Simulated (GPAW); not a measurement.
Computed results, one entry a study.

## Near-edge structure at the N K edge of N on a B site in LaBPd3

The cell holds 20 atoms: 4 La, 12 Pd, 1 N and 3 B. Its edges and angles: a = 7.325 Å, b = 7.325 Å, c = 7.325 Å, α = 70.5°, β = 70.5°, γ = 109.5°. It derives from LaBPd3. N on a B site, neutral, in a 20-site supercell of LaBPd3, atoms relaxed.

| Quantity | Value |
| --- | --- |
| method | X-ray absorption from dipole matrix elements to empty bands, plane-wave PAW PBE (and 2 further levels or steps) |
| program | GPAW 26.7.0 |
| settings of one run | absorber element N, edge K, core hole XCH, cutoff 450 eV, 3×3×3 k-mesh, smearing width 0.1 eV, charge keyword -1 e, hole distance 7.325 Å, k mesh spectrum 4×4×4, empty bands 222, core width tabulated 0.1163 eV |
| cost | 7 runs, 56 min in all on 4 MPI ranks of Intel Xeon Platinum 8259CL at 2.50GHz (Skylake/Cascade Lake), shared host (the runs of this entry) |
| notes | The mesh is coarse (0.26 Å⁻¹ between points), so small maxima may be mesh ripples. |
| absorber and edge | N K, atom 17 of the ground-state input (counted from 1) |
| surroundings | 6 Pd at 2.15 Å (octahedral; the defect atom itself) |
| highest intensity below 16 eV | 1.5 eV above the zero, height 2.66 |
| photon energy of the zero, with the added terms | 397.6 eV (raw 405.5 eV; uncertain by a few eV) |

The N K edge of atom 17, with 6 Pd at 2.15 Å (octahedral; the defect atom itself), has its highest intensity of the first 16 eV at 1.5 eV above the zero, near 399 eV in photon energy (uncertain by a few eV), 2.7 times the mean level of the first 20 eV (Gaussian full width 0.9 eV up to 4 eV, rising linearly to 3.5 eV at 25 eV). The B K spectra of the 2 sites differ in shape by up to 0 % r.m.s. after the best shift, and their zeros spread over 0.00 eV. The sites prove equivalent by symmetry, so this is no comparison of near and far.

[Hosts, paths, dates, database ids (printed as entryN), source tags and the programs' standing remarks are cut or masked in the printed files.]

[Lists of maxima count a maximum above −3 eV only where it reaches 4 % of the highest in the window and stands out from its surroundings by 2 % of it (1.5 % where it reaches 55 %); shoulders and weaker maxima are passed over, and of the rest the first, up to two pre-edge ones and the few strongest are named.]
